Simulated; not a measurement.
# Sensitivity of the G0W0 gap of SbSI (Pna2_1)

A base run on SbSI (Pna2_1), then changed inputs.

Method: G0W0 on LDA, plane waves, PAW.

Report form: the programs' logs are mostly left out.

### 1. Set-up

Symmetry: Pna2_1, No. 33, orthorhombic system. Conventional cell: a = 9.151 Å, b = 10.703 Å, c = 4.143 Å, α = 90.00°, β = 90.00°, γ = 90.00°. Nearest to Sb lie 3 S at 2.49 to 2.78 Å and 2 I at 3.07 to 3.18 Å. Nearest to S lie 3 Sb at 2.49 to 2.78 Å. Nearest to I lie 2 Sb at 3.07 to 3.18 Å. Farther neighbours and most contacts between anions are not listed.

The cell and positions are those that the Materials Project relaxed with its own functionals (PBE, PBE+U or r2SCAN), kept fixed. Spin-orbit coupling is left out unless a step names it. The default PAW set here is soft_2. Its files were made with PBE.

### 2. The base run: 2×2×4 mesh, 921 empty bands, screening to 100 eV

G0W0 replaces the xc potential by the self-energy, built once from these orbitals. Only a window of levels is corrected, while the sums run over the empty bands that the input names.

The input, input.yaml:

```yaml
crystal:
  lattice:
    - [9.150549, 0.0, 0.0]
    - [0.0, 10.702902, 0.0]
    - [0.0, 0.0, 4.14322]
  atoms:
    - { symbol: Sb, position: [0.604376, 0.377816, 0.281016] }
    - { symbol: Sb, position: [0.395624, 0.622184, 0.781016] }
    - { symbol: Sb, position: [0.895624, 0.877816, 0.781016] }
    - { symbol: Sb, position: [0.104376, 0.122184, 0.281016] }
    - { symbol: S, position: [0.350023, 0.459803, 0.267326] }
    - { symbol: S, position: [0.649977, 0.540197, 0.767326] }
    - { symbol: S, position: [0.149977, 0.959803, 0.767326] }
    - { symbol: S, position: [0.850023, 0.040197, 0.267326] }
    - { symbol: I, position: [0.009848, 0.68223, 0.260958] }
    - { symbol: I, position: [0.990152, 0.31777, 0.760958] }
    - { symbol: I, position: [0.490152, 0.18223, 0.760958] }
    - { symbol: I, position: [0.509848, 0.81777, 0.260958] }
kpoints:
  mp_grid: { grid: [2, 2, 4] }
hamiltonian:
  xc: lda
scf:
  occupations: { method: fixed }
gw:
  n_empty_bands: 921
  ecut_chi: 100.0
  qp_bands: [v4, c4]
  qp_kpoints: band_edges
  screening: { model: contour_deformation }
```

The run is started by

```
$ dft run input.yaml --threads 24 --pin off --max-ram 82944MiB --backend cuda --events-out ev --progress --plain --runs-dir out --devices 1 --max-vram 78GiB
```

It took 47 s on 1 × NVIDIA GB200 (shared by 2 runs) with 24 threads of Arm Neoverse V2, shared host; peak memory 4.8 GiB.

This step gave:

```
bands summed                                 : 997
RPA ε∞ on this mesh (eigenvalues)            : 5.161, 8.072, 12.29
plane waves in the screening matrix          : 929
q-points in the mesh                         : 16
G0W0 gap on the mesh                         : 2.459 eV
k of the valence top                         : 0, 0, 0.25
k of the conduction bottom                   : -0.5, -0.5, 0
starting gap on the mesh                     : 1.633 eV
Z at the valence top                         : 0.7333
Z at the conduction bottom                   : 0.7653
least direct G0W0 gap on the computed points : 2.514 eV
```

The gap on the mesh goes from 1.63 eV to 2.46 eV, a correction of +0.83 eV, though a band edge has moved to another state.

### 3. Variant: norm-conserving files, smooth pair densities

This step: G0W0 on LDA, plane waves, norm-conserving pseudopotentials.

input.yaml, as its differences from that of step 2:

```diff
@@ -22,2 +22,3 @@
   xc: lda
+  pseudopotentials: { kind: nc }
 scf:
@@ -25,4 +26,4 @@
 gw:
-  n_empty_bands: 921
-  ecut_chi: 100.0
+  n_empty_bands: 659
+  ecut_chi: 80
   qp_bands: [v4, c4]
@@ -30 +31,2 @@
   screening: { model: contour_deformation }
+  pair_densities: pseudo
```

Wall time 38 s (1 × NVIDIA GB200 (shared by 2 runs) with 24 threads); peak memory 11 GiB; 2.7 min of CPU time.

The G0W0 gap on the mesh is 2.337 eV.

Against the base:

```csv
setting,base,variant
files,default PAW,norm-conserving
empty bands,921,659
screening cutoff (eV),100.0,80
pair densities,-,pseudo
```

```csv
quantity,variant,base
starting gap on the mesh,1.622,1.633
G0W0 gap on the mesh,2.337,2.459
least direct G0W0 gap on the computed points,2.394,2.514
Z at the valence top,0.731,0.733
Z at the conduction bottom,0.764,0.765
```

### 4. Variant: larger pair-density box

This step: G0W0 on LDA, plane waves, PAW.

input.yaml, as its differences from that of step 3:

```diff
@@ -22,3 +22,2 @@
   xc: lda
-  pseudopotentials: { kind: nc }
 scf:
@@ -26,4 +25,4 @@
 gw:
-  n_empty_bands: 659
-  ecut_chi: 80
+  n_empty_bands: 921
+  ecut_chi: 100
   qp_bands: [v4, c4]
@@ -31,2 +30,2 @@
   screening: { model: contour_deformation }
-  pair_densities: pseudo
+  ecutfock_ratio: 2
```

Elapsed: 44 s, on 1 × NVIDIA GB200 (shared by 2 runs) with 24 threads; peak memory 4.7 GiB.

The G0W0 gap on the mesh is 2.459 eV.

Against the base:

```csv
setting,base,variant
ecutfock ratio,-,2
```

```csv
quantity,variant,base
starting gap on the mesh,1.633,1.633
G0W0 gap on the mesh,2.459,2.459
least direct G0W0 gap on the computed points,2.514,2.514
Z at the valence top,0.733,0.733
Z at the conduction bottom,0.765,0.765
```

### 5. Outcome

```json
{"base": "2.46 eV, 47 s", "norm-conserving files, smooth pair densities": "2.34 eV, 38 s", "larger pair-density box": "2.46 eV, 44 s"}
```

Norm-conserving files, smooth pair densities: the gap moves by −0.12 eV (the plane-wave cutoff goes from 420 to 1142.88 eV). The variant differs from the base in files, empty bands, screening cutoff and pair densities together, so the change can't be laid to one of them. Larger pair-density box: the gap moves by +0.00 eV. All runs here use a coarse mesh and modest cutoffs; they test settings and are not final values. The 2×2×4 mesh is coarse for this cell (its supercell is 17 Å along the shortest edge). The RPA ε∞ on it, from the LDA start, is 5.16, 8.07 and 12.29; such meshes misread the long-range screening, most where the gap is narrow. The many-body steps are scalar-relativistic: spin-orbit coupling is not in them.

[Paths, hosts, dates, memory and timing lines, banners, echoed tables and standing remarks are left out of the program output.]

[Logs are printed without paths, hosts, clocks, repeated set-up lines and the standing remarks that a program may print on its own settings, such as how far it seeks lower states.]

[Runs of the session that timed out or met a known fault of the program may be left out.]

[Cells called generated may have been cut or substituted from an entry of the Crystallography Open Database or the Materials Project.]

[Hosts, paths, dates, database ids (printed as entryN), source tags and the programs' standing remarks are cut or masked in the printed files.]
